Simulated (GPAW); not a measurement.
AgO (I4_1/a), O K edge of atom 9, with 2 Ag at 2.02 Å and 1 Ag at 2.17 Å (distorted pyramidal, site symmetry 1). Method: GPAW, LDA, excited-electron core hole (neutral cell), 16-atom cell with 6.6 Å between holes, 4×4×4 k points, dipole transitions, Gaussian full width 0.9 eV up to 4 eV, rising linearly to 3.5 eV at 25 eV.

```xyz
16
Lattice="-3.4165 3.4165 4.5610 3.4165 -3.4165 4.5610 3.4165 3.4165 -4.5610" Properties=species:S:1:pos:R:3 pbc="T T T"
Ag    1.7083    3.4165   -1.1402
Ag    3.4165    1.7083    1.1402
Ag    1.7083    0.0000    3.4207
Ag    0.0000    1.7083    5.7012
Ag    1.7083    3.4165    3.4207
Ag    0.0000    5.1248    1.1402
Ag   -1.7083    3.4165    3.4207
Ag    0.0000    1.7083    1.1402
O     1.6194    3.9618    1.4796
O     3.9618    1.7971    3.7601
O     1.7971   -0.5453    6.0406
O     2.8712   -1.7971    3.7601
O     5.2136   -0.5453    0.8009
O     2.8712    1.6194   -1.4796
O     1.6194    0.5453    0.8009
O     0.5453    1.7971    3.0814
```

Energy from the lowest empty level; a common scale on which the isotropic spectrum has a mean of 1 over the first 20 eV.

```tsv
E (eV)	curve 1	curve 2
-2.0	0.00	0.00
-1.4	0.00	0.00
-0.8	0.05	0.10
-0.2	0.85	1.56
0.4	1.85	2.98
1.0	0.83	1.14
1.6	0.30	0.22
2.2	0.63	0.36
2.8	0.98	0.70
3.4	1.05	0.84
4.0	1.28	0.95
4.6	1.33	1.02
5.2	1.36	1.03
5.8	1.50	1.09
6.4	1.29	1.11
7.0	1.23	1.28
7.6	1.17	1.25
8.2	1.07	1.13
8.8	1.06	1.23
9.4	1.01	1.29
10.0	0.91	1.22
10.6	0.81	1.10
11.2	0.73	0.96
11.8	0.71	0.87
12.4	0.75	0.93
13.0	0.81	1.07
13.6	0.85	1.15
14.2	0.85	1.15
14.8	0.84	1.09
15.4	0.84	1.03
16.0	0.84	0.97
16.6	0.86	0.93
17.2	0.88	0.88
17.8	0.91	0.84
18.4	0.96	0.79
19.0	1.00	0.73
19.6	1.01	0.67
20.2	0.99	0.64
20.8	0.94	0.63
21.4	0.87	0.65
22.0	0.83	0.68
22.6	0.80	0.70
23.2	0.78	0.69
23.8	0.77	0.65
24.4	0.76	0.61
25.0	0.76	0.58
25.6	0.78	0.57
26.2	0.80	0.58
26.8	0.82	0.63
27.4	0.84	0.70
28.0	0.85	0.77
28.6	0.84	0.84
29.2	0.83	0.91
29.8	0.81	0.96
30.4	0.80	1.01
31.0	0.80	1.06
31.6	0.82	1.11
```

Question: The curves are for the electric vector along different Cartesian axes of the cell as given, averaged over the symmetry-equivalent atoms. Which is which?

Curve 1: along x (⊥ c) (the other in-plane axis gives the same curve within 3 %), main maxima 0.4 eV (1.85), 4.3 eV (1.36) and 5.7 eV (1.50). Curve 2: along z (c), main maxima 0.3 eV (3.04), 7.3 eV (1.31) and 9.3 eV (1.29). A K edge sees empty p states on the absorber. Each direction probes the empty orbitals that point along it. The unit cell's mesh shows no gap over 0.35 eV. That is right for a metallic compound; for a small-gap or correlated insulator it would be the fault of the functional or of the assumed magnetic order, and the hole would be screened too well. The mesh is coarse (0.33 Å⁻¹ between points), so small maxima may be mesh ripples.

Measured cost of the runs behind these results (GPAW, LDA, AgO, 16 atoms, cutoff 500 eV), all on 4 MPI ranks of AMD EPYC 7R43 (Zen 3), shared host:

| run | k-mesh | spectrum's k-mesh | empty bands | core hole | wall time |
| --- | --- | --- | --- | --- | --- |
| SCF | 3×3×3 | – | – | – | 77 s |
| core-level spectrum | 4×4×4 | 4×4×4 | 129 | XCH | 8.2 min |

[Banner, clock and machine lines of the logs are left out without a mark of their own.]

[Logs are printed without paths, hosts, clocks, repeated set-up lines and the standing remarks that a program may print on its own settings, such as how far it seeks lower states.]

[Hosts, paths, dates, database ids (printed as entryN), source tags and the programs' standing remarks are cut or masked in the printed files.]

[Lists of maxima count a maximum above −3 eV only where it reaches 4 % of the highest in the window and stands out from its surroundings by 2 % of it (1.5 % where it reaches 55 %); shoulders and weaker maxima are passed over, and of the rest the first, up to two pre-edge ones and the few strongest are named.]
